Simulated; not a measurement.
## Ni4N: parallel and opposed starts

Aim: find out whether Ni4N carries moments, and which collinear order costs least.

Main program and level: unnamed code; PBEsol; plane-wave spin-polarised DFT, collinear, PAW, self-consistent single point; PAW set soft_1.

### Step 1. Set-up

It takes space group Pm-3m (No. 221, cubic). Conventional cell: a = 3.715 Å, b = 3.715 Å, c = 3.715 Å, α = 90.00°, β = 90.00°, γ = 90.00°. Ni has 12 Ni at 2.63 Å nearest. Ni has 2 N at 1.86 Å nearest. Nearest to N lie 6 Ni at 1.86 Å. Farther neighbours and most contacts between anions are not listed.

### Step 2. Run 1 (ferro ++++)

The first start has every moment pointing the same way.

input.yaml reads:

```yaml
crystal:
  lattice:
    - [3.715139, 0.0, 0.0]
    - [0.0, 3.715139, 0.0]
    - [0.0, 0.0, 3.715139]
  atoms:
    - { symbol: Ni, position: [0.0, 0.0, 0.0], spin: 1.0 }
    - { symbol: Ni, position: [0.5, 0.5, 0.0], spin: 1.0 }
    - { symbol: Ni, position: [0.5, 0.0, 0.5], spin: 1.0 }
    - { symbol: Ni, position: [0.0, 0.5, 0.5], spin: 1.0 }
    - { symbol: "N", position: [0.5, 0.5, 0.5] }
magnetization:
  spin_polarized: true
kpoints:
  mp_grid: { grid: [10, 10, 10] }
hamiltonian:
  xc: pbesol
  pseudopotentials: { kind: paw, paw: { folder: soft_1 }, xc_functional: pbe }
scf:
  occupations: { method: fermi_dirac, width: 0.1 }
  lower_state_search: "off"
checkpoint:
  write: ground.run
  compress: false
  write_wavefunctions: false
  write_every: 100000
```

Launch:

```console
$ dft run input.yaml --threads 4 --pin off --max-ram 8192MiB --backend cpu --events-out ev --progress --plain --runs-dir out
```

Numbers of over 12 decimals in the logs are rounded to 6 here.

Log:

```text
Engine: dft, aarch64-unknown-linux-gnu
Pseudopotentials: kind: paw
Pseudopotential: Ni, paw, valence charge 18, recommended cutoff 420 eV (normal), soft_1/Ni.paw
Pseudopotential: N, paw, valence charge 5, recommended cutoff 420 eV (normal), soft_1/N.paw
Functional definition: PBEsol
  exchange = pbesol_x
  correlation = pbesol_c
Crystal: 5 atoms, lattice volume = 51.277 Å³
Basis set: ecut = 420 eV, 1021 PW (Γ)
Bands: 49, of which v1, the nominal top of the filled ones, is band 39 counted from 1 (38 counted from 0)
Symmetry: 48 space group operations
Space group: Pm-3m (ITA 221), of the structure as read, at distance tolerance 3.7e-5 Å
Magnetic group: BNS 221.92 (UNI 1594), of the structure as read, at distance tolerance 3.7e-5 Å
k-points: 56 of 1000
Non-local potential: Ni, projectors of the file, l = 0: 3, l = 1: 2, l = 2: 3, l = 3: 1
Non-local potential: N, projectors of the file, l = 0: 2, l = 1: 2, l = 2: 1
PAW form: soft (Blöchl's): semilocal exchange-correlation on the pseudo side does not see the compensation charge
PAW frozen core: Ni, regenerated for the run's functional, and the local potential with it (the file was generated under x = pbe(κ = 0.804, μ = 0.219515), c = pbe(β = 0.066725))
PAW frozen core: N, regenerated for the run's functional, and the local potential with it (the file was generated under x = pbe(κ = 0.804, μ = 0.219515), c = pbe(β = 0.066725))
PAW one-centre angular grid: Ni, 590 points (default); XC on 64 Gauss nodes
PAW one-centre angular grid: N, 110 points (default); XC on 64 Gauss nodes
Initial density: superposition of atomic densities (chi_scale 0.1, normalization cell, long waves kept (reshape's long-wave potential 0.02 eV rms))
Starting moments: Σ|m| = 4 μB on 4 of 5 sites
Initial wavefunctions: pseudopotential atomic-orbital guess
Functional: x = pbesol(κ = 0.804, μ = 0.123457), c = pbesol(β = 0.046)
SCF iter   1: F=—  HF=-23600.217946 eV  |F-HF|=—  |Δ(HF+E_count)|=         —  Δρ=1.77e-1 (↑6.10e-2 ↓1.77e-1)  dr2=1.79e1  dr2_m=2.83e0  M=1.480 μB ∫|m|=1.598 μB  β_m=0.30  ethr=3.10e-3  ⟨swp⟩=5.9  Hψ=17725  notcnv=0  defer=51
preconditioner: auto → Kerker (q_TF=auto, 2.920 Å⁻¹)  [metal: Δε(μ)=0.007 eV  Ē_g=10.342 eV  σ=0.100 eV  W_gap=0.02  n_scr=18 (ndim 8)  ℏωp=34.8 eV  f_vac=0.000  D(μ)=3.39/eV (n_scr^D=32)]
spin=Collinear: Kerker preconditioning applied to the charge; magnetization (m = ρ↑ − ρ↓) channel mixes plain (no charge-response kernel on spin).
SCF iter   2: F=—  HF=-23599.241654 eV  |F-HF|=—  |Δ(HF+E_count)|=   9.76e-1  Δρ=2.15e-1 (↑6.10e-2 ↓2.15e-1)  dr2=2.73e1  dr2_m=3.43e0  M=2.243 μB ∫|m|=2.357 μB  β_m=0.30  ethr=3.10e-3  ⟨swp⟩=3.2  Hψ=11865  notcnv=0  defer=336
SCF iter   3: F=—  HF=-23598.744623 eV  |F-HF|=—  |Δ(HF+E_count)|=   4.97e-1  Δρ=1.11e-1 (↑5.26e-2 ↓1.11e-1)  dr2=8.74e0  dr2_m=1.24e0  M=1.591 μB ∫|m|=1.727 μB  β_m=0.30  ethr=3.10e-3  ⟨swp⟩=3.0  Hψ=12214  notcnv=0  defer=254
SCF iter   4: F=—  HF=-23598.309945 eV  |F-HF|=—  |Δ(HF+E_count)|=   4.35e-1  Δρ=3.92e-2 (↑2.71e-2 ↓3.92e-2)  dr2=1.32e0  dr2_m=2.40e-1  M=1.774 μB ∫|m|=1.881 μB  β_m=0.30  ethr=3.10e-3  ⟨swp⟩=2.0  Hψ=6812  notcnv=0  defer=279
SCF iter   5: F=—  HF=-23598.296289 eV  |F-HF|=—  |Δ(HF+E_count)|=   1.37e-2  Δρ=6.75e-2 (↑1.67e-2 ↓6.75e-2)  dr2=2.49e0  dr2_m=4.02e-1  M=1.999 μB ∫|m|=2.103 μB  β_m=0.30  ethr=1.71e-3  ⟨swp⟩=2.1  Hψ=6373  notcnv=0  defer=295
SCF iter   6: F=—  HF=-23598.244565 eV  |F-HF|=—  |Δ(HF+E_count)|=   5.17e-2  Δρ=1.33e-2 (↑1.33e-2 ↓8.80e-3)  dr2=2.17e-2  dr2_m=5.22e-2  M=1.851 μB ∫|m|=1.967 μB  β_m=0.30  ethr=1.71e-3  ⟨swp⟩=2.0  Hψ=6787  notcnv=0  defer=281
SCF iter   7: F=—  HF=-23598.250142 eV  |F-HF|=—  |Δ(HF+E_count)|=   5.58e-3  Δρ=1.09e-2 (↑1.09e-2 ↓8.56e-3)  dr2=4.13e-3  dr2_m=4.40e-2  M=1.802 μB ∫|m|=1.920 μB  β_m=0.30  ethr=2.82e-5  ⟨swp⟩=1.8  Hψ=6021  notcnv=0  defer=270
Mixer restart at iter 7: flushing history
spin-set hold released at iteration 7 (site moments contracting): the magnetisation degrees of freedom join the quasi-Newton model from the next iteration; the mixer history was flushed
SCF iter   8: F=—  HF=-23598.253889 eV  |F-HF|=—  |Δ(HF+E_count)|=   3.75e-3  Δρ=1.21e-2 (↑8.03e-3 ↓1.21e-2)  dr2=3.03e-2  dr2_m=3.99e-2  M=1.786 μB ∫|m|=1.905 μB  β_m=0.65  ethr=5.37e-6  ⟨swp⟩=2.1  Hψ=6313  notcnv=0  defer=270
SCF iter   9: F=—  HF=-23598.285197 eV  |F-HF|=—  |Δ(HF+E_count)|=   3.13e-2  Δρ=3.02e-2 (↑1.61e-2 ↓3.02e-2)  dr2=7.37e-1  dr2_m=7.00e-2  M=1.591 μB ∫|m|=1.719 μB  β_m=0.10  ethr=5.37e-6  ⟨swp⟩=2.6  Hψ=10597  notcnv=0  defer=265  recentre
[...]
SCF iter  12: F=—  HF=-23598.263012 eV  |F-HF|=—  |Δ(HF+E_count)|=   8.42e-4  Δρ=1.13e-3 (↑4.26e-4 ↓1.13e-3)  dr2=3.15e-4  dr2_m=2.42e-4  M=1.419 μB ∫|m|=1.525 μB  β_m=0.46  ethr=1.42e-7  ⟨swp⟩=2.3  Hψ=9616  notcnv=0  defer=276
SCF iter  13: F=—  HF=-23598.263106 eV  |F-HF|=—  |Δ(HF+E_count)|=   9.37e-5  Δρ=1.54e-3 (↑5.34e-4 ↓1.54e-3)  dr2=1.77e-3  dr2_m=1.57e-4  M=1.390 μB ∫|m|=1.492 μB  β_m=0.73  ethr=1.42e-7  ⟨swp⟩=2.0  Hψ=8570  notcnv=0  defer=276  recentre
SCF iter  14: F=—  HF=-23598.263264 eV  |F-HF|=—  |Δ(HF+E_count)|=   1.58e-4  Δρ=1.93e-3 (↑6.45e-4 ↓1.93e-3)  dr2=2.92e-3  dr2_m=2.09e-4  M=1.389 μB ∫|m|=1.489 μB  β_m=0.75  ethr=1.42e-7  ⟨swp⟩=2.0  Hψ=9259  notcnv=0  defer=276
SCF iter  15: F=—  HF=-23598.263216 eV  |F-HF|=—  |Δ(HF+E_count)|=   4.82e-5  Δρ=6.06e-4 (↑3.11e-4 ↓6.06e-4)  dr2=2.62e-4  dr2_m=3.30e-5  M=1.375 μB ∫|m|=1.476 μB  β_m=0.87  ethr=1.42e-7  ⟨swp⟩=2.0  Hψ=9219  notcnv=0  defer=276
SCF iter  16: F=—  HF=-23598.263223 eV  |F-HF|=—  |Δ(HF+E_count)|=   6.50e-6  Δρ=4.91e-4 (↑1.48e-4 ↓4.91e-4)  dr2=1.59e-4  dr2_m=1.65e-5  M=1.364 μB ∫|m|=1.464 μB  β_m=0.94  ethr=1.42e-7  ⟨swp⟩=1.0  Hψ=5213  notcnv=0  defer=276
SCF iter  17: F=—  HF=-23598.263218 eV  |F-HF|=—  |Δ(HF+E_count)|=   4.46e-6  Δρ=5.57e-5 (↑5.57e-5 ↓4.90e-5)  dr2=4.25e-6  dr2_m=1.23e-7  M=1.366 μB ∫|m|=1.466 μB  β_m=0.89  ethr=1.42e-7  ⟨swp⟩=1.0  Hψ=5212  notcnv=0  defer=276
SCF iter  18: F=—  HF=-23598.263197 eV  |F-HF|=—  |Δ(HF+E_count)|=   2.12e-5  Δρ=3.28e-5 (↑1.00e-5 ↓3.28e-5)  dr2=4.13e-7  dr2_m=1.38e-7  M=1.367 μB ∫|m|=1.466 μB  β_m=0.94  ethr=5.53e-9  ⟨swp⟩=1.0  Hψ=5212  notcnv=0  defer=276
SCF iter  19: F=—  HF=-23598.263197 eV  |F-HF|=—  |Δ(HF+E_count)|=   2.82e-8  Δρ=3.99e-5 (↑1.43e-5 ↓3.99e-5)  dr2=1.04e-6  dr2_m=1.33e-7  M=1.367 μB ∫|m|=1.466 μB  β_m=0.94  ethr=5.36e-10  ⟨swp⟩=2.0  Hψ=7169  notcnv=0  defer=276
SCF iter  20: F=—  HF=-23598.263197 eV  |F-HF|=—  |Δ(HF+E_count)|=   3.84e-8  Δρ=1.42e-5 (↑3.07e-6 ↓1.42e-5)  dr2=1.21e-7  dr2_m=1.65e-8  M=1.367 μB ∫|m|=1.466 μB  β_m=0.91  ethr=5.36e-10  ⟨swp⟩=1.0  Hψ=5212  notcnv=0  defer=276
SCF iter  21: F=-23598.263197 eV  HF=-23598.263197 eV  |F-HF|=7.12e-9  |Δ(HF+E_count)|=   3.67e-9  Δρ=3.37e-6 (↑1.02e-6 ↓3.37e-6)  dr2=7.68e-9  dr2_m=8.97e-10  M=1.367 μB ∫|m|=1.466 μB  ethr=1.30e-10  ⟨swp⟩=2.2  Hψ=10305  notcnv=0
SCF 1 converged in 21 iterations: F = -23598.263197 eV  dr2 = 7.68e-9
  greatest PAW one-centre occupation: 1.001 electrons in one spin orbital (limit 2), on the Ni atom at site 0 (counted from 0), in its partial waves of l = 1
SCF converged after 21 iterations
Magnetization: 1.3671 μB (39.1835 up, 37.8165 down)
Absolute magnetization: 1.4668 μB (∫|ρ↑−ρ↓|, with the PAW one-centre terms)
Spin contamination: 0.0370 ħ² per cell (⟨S²⟩ above its minimum at these occupations)
Per-site moments (μB) at R_I (Å): [(0.662889, 1.083637), (0.231820, 0.76624741875), (0.231820, 0.76624741875), (0.231820, 0.76624741875), (0.025007, 0.76624741875)]
Free energy (F): -23598.263197 eV
Harris-Foulkes:  -23598.263197 eV  (|F-HF|=7.12e-9)
Internal energy: -23598.006794 eV  (E = F + TS)
E sigma→0 (E₀):  -23598.134995 eV
Entropy (-TS):   -0.256403 eV (-51.281 meV/atom)
Fermi energy:    16.423807 eV
--- Per-component energies (eV) ---
  E_band       = -1223.207309
  E_kinetic    = 1486.472233
  E_local      = -11800.710224  (includes V_loc(G=0)·N_el)
  E_nonlocal   = -420.922199
  E_hartree    = 6288.617336
  E_xc         = -505.438232
  E_vxc        = -653.689221  (∫ρ·V_xc dr)
  E_paw        = -6613.873455  (= ΣΔE_a)
  E_vpaw       = -2411.598121  (= ΣTr[D̂ρ^β])
  E_aug_tail   = 0.004689  (compensation charges beyond the density's cutoff)
  E_ewald      = -12032.974198
  E_core_change = 0.817256  (= ΣΔE_core)
  E_smearing   = -0.256403  (= −TS)
  E_closure    = -0.000000  (closes the sum)
  Σ components = -23598.263197   (vs F -23598.263197, Δ=0.00e0)
```

It took 6.3 s on 4 threads of Arm Neoverse V2, shared host; peak memory 0.48 GiB; 24 s of CPU time.

Reading the cycles: dr2 is the Hartree energy of the density residual (eV), the measure of convergence; HF is the Harris–Foulkes estimate of the energy, which meets the free energy F at convergence.

Site moment by atom:

```
atom  site moment (μB)
 Ni1             0.663
 Ni2             0.232
 Ni3             0.232
 Ni4             0.232
  N5             0.025
```

The run ends ferromagnetic, with moments up to 0.663 μB.

### Step 3. Run 2 (antiferro ++−−)

Opposed moments come next; the k mesh has the same density, so that energies compare.

Edit input.yaml of step 2 so:

```diff
@@ -8,4 +8,4 @@
     - { symbol: Ni, position: [0.5, 0.5, 0.0], spin: 1.0 }
-    - { symbol: Ni, position: [0.5, 0.0, 0.5], spin: 1.0 }
-    - { symbol: Ni, position: [0.0, 0.5, 0.5], spin: 1.0 }
+    - { symbol: Ni, position: [0.5, 0.0, 0.5], spin: -1.0 }
+    - { symbol: Ni, position: [0.0, 0.5, 0.5], spin: -1.0 }
     - { symbol: "N", position: [0.5, 0.5, 0.5] }
```

Log:

```text
[...]
Crystal: 5 atoms, lattice volume = 51.277 Å³
Basis set: ecut = 420 eV, 1021 PW (Γ)
Bands: 49, of which v1, the nominal top of the filled ones, is band 39 counted from 1 (38 counted from 0)
Symmetry: 16 space group operations
[...]
k-points: 126 of 1000
[...]
Starting moments: Σ|m| = 4 μB on 4 of 5 sites
Starting magnetic order: compensated ferrimagnet; no operation exchanges its spin sublattices
[...]
SCF iter   1: F=—  HF=-23600.256517 eV  |F-HF|=—  |Δ(HF+E_count)|=         —  Δρ=1.65e-1 (↑8.84e-2 ↓1.65e-1)  dr2=1.85e1  dr2_m=2.66e0  M=-0.387 μB ∫|m|=1.636 μB  β_m=0.30  ethr=3.10e-3  ⟨swp⟩=5.3  Hψ=39562  notcnv=0  defer=284
[...]
SCF iter  28: F=-23598.263197 eV  HF=-23598.263197 eV  |F-HF|=9.20e-10  |Δ(HF+E_count)|=   1.47e-9  Δρ=8.70e-7 (↑5.69e-7 ↓8.70e-7)  dr2=1.18e-9  dr2_m=4.02e-11  M=1.367 μB ∫|m|=1.466 μB  ethr=4.86e-11  ⟨swp⟩=1.0  Hψ=25098  notcnv=0
WARN: the starting moments were not kept: 2 of 4 ended reversed and 2 kept their direction, counting a site from 0.1 of the cell's largest site moment. The largest reversed, site 3 (counted from 0, in the order of the report's site_moments_mub), started with -1.0 μB and closes at +2.3e-1 μB in its sphere. The starting moments cancel, and the net magnetisation is 1.4e0 μB in size, over 0.1 of its absolute magnetisatio [...]
SCF 1 converged in 28 iterations: F = -23598.263197 eV  dr2 = 1.18e-9
[...]
SCF converged after 28 iterations
an eigenvalue changed by more than its tolerance at an iteration that met the thresholds in force, so the SCF went on 1 time: the last check found none over its tolerance
Magnetization: 1.3671 μB (39.1836 up, 37.8164 down)
Absolute magnetization: 1.4668 μB (∫|ρ↑−ρ↓|, with the PAW one-centre terms)
[...]
Per-site moments (μB) at R_I (Å): [(0.662891, 1.083637), (0.231823, 0.76624741875), (0.231824, 0.76624741875), (0.231824, 0.76624741875), (0.025009, 0.76624741875)]
Free energy (F): -23598.263197 eV
[...]
Internal energy: -23598.006793 eV  (E = F + TS)
E sigma→0 (E₀):  -23598.134995 eV
Entropy (-TS):   -0.256404 eV (-51.281 meV/atom)
Fermi energy:    16.423807 eV
[...]
```

Run time: 20 s. Hardware: 4 threads; peak memory 0.69 GiB; 77 s of CPU time.

Site moment by atom:

```
atom  site moment (μB)
 Ni1             0.663
 Ni2             0.232
 Ni3             0.232
 Ni4             0.232
  N5             0.025
```

The run ends ferromagnetic, with moments up to 0.663 μB; some typed moments turned over.

### Step 4. Run 3 (antiferro q=(1/2,1/2,1/2) +−+−+−+−)

Wavevectors q are in fractions of the reciprocal vectors of the first cell as typed.

The cell is doubled to 10 atoms to hold this order.

input.yaml, the sections that differ from step 3:

```yaml
crystal:
  lattice:
    - [7.430278, 0.0, 0.0]
    - [3.715139, 3.715139, 0.0]
    - [3.715139, 0.0, 3.715139]
  atoms:
    - { symbol: Ni, position: [0.0, 0.0, 0.0], spin: 1.0 }
    - { symbol: Ni, position: [0.5, 0.0, 0.0], spin: -1.0 }
    - { symbol: Ni, position: [0.0, 0.5, 0.0], spin: 1.0 }
    - { symbol: Ni, position: [0.5, 0.5, 0.0], spin: -1.0 }
    - { symbol: Ni, position: [0.0, 0.0, 0.5], spin: 1.0 }
    - { symbol: Ni, position: [0.5, 0.0, 0.5], spin: -1.0 }
    - { symbol: Ni, position: [0.5, 0.5, 0.5], spin: 1.0 }
    - { symbol: Ni, position: [0.0, 0.5, 0.5], spin: -1.0 }
    - { symbol: "N", position: [0.75, 0.5, 0.5] }
    - { symbol: "N", position: [0.25, 0.5, 0.5] }
kpoints:
  mp_grid: { grid: [5, 10, 10] }
# magnetization, hamiltonian, scf, checkpoint: as in step 3
```

Log:

```text
[...]
Crystal: 10 atoms, lattice volume = 102.555 Å³
Basis set: ecut = 420 eV, 1989 PW (Γ)
Bands: 98, of which v1, the nominal top of the filled ones, is band 77 counted from 1 (76 counted from 0)
Symmetry: 12 space group operations
[...]
k-points: 58 of 500
[...]
Starting moments: Σ|m| = 8 μB on 8 of 10 sites
[...]
Free energy (F): -47196.485012 eV
[...]
Internal energy: -47195.916056 eV  (E = F + TS)
E sigma→0 (E₀):  -47196.200534 eV
Entropy (-TS):   -0.568956 eV (-56.896 meV/atom)
Fermi energy:    16.386493 eV
[...]
[key lines of the parts left out:]
SCF converged after 23 iterations
Magnetization: 0.0000 μB (77.0000 up, 77.0000 down)
```

Elapsed: 17 s, on 4 threads; peak memory 1 GiB; 65 s of CPU time.

Site moment by atom:

```
atom  site moment (μB)
 Ni1             0.337
 Ni2            -0.337
 Ni3             0.000
 Ni4             0.000
 Ni5             0.000
 Ni6             0.000
 Ni7             0.000
 Ni8             0.000
  N9             0.000
 N10             0.000
```

The run ends antiferromagnetic, with moments up to 0.337 μB; some typed moments fell under 0.15 μB, 4.14 meV an atom above the first run in free energy.

(Part 1 of 2 ends here.)

[Logs and program files are shortened in this print: banners, set-up blocks, solver, clock and traceback lines can be left out without a mark of their own.]

[Logs are printed without paths, hosts, clocks, repeated set-up lines and the standing remarks that a program may print on its own settings, such as how far it seeks lower states.]

[Hosts, paths, dates, database ids (printed as entryN), source tags and the programs' standing remarks are cut or masked in the printed files.]

[Where a cell is said to come from a database of computed structures, the database is the Materials Project.]
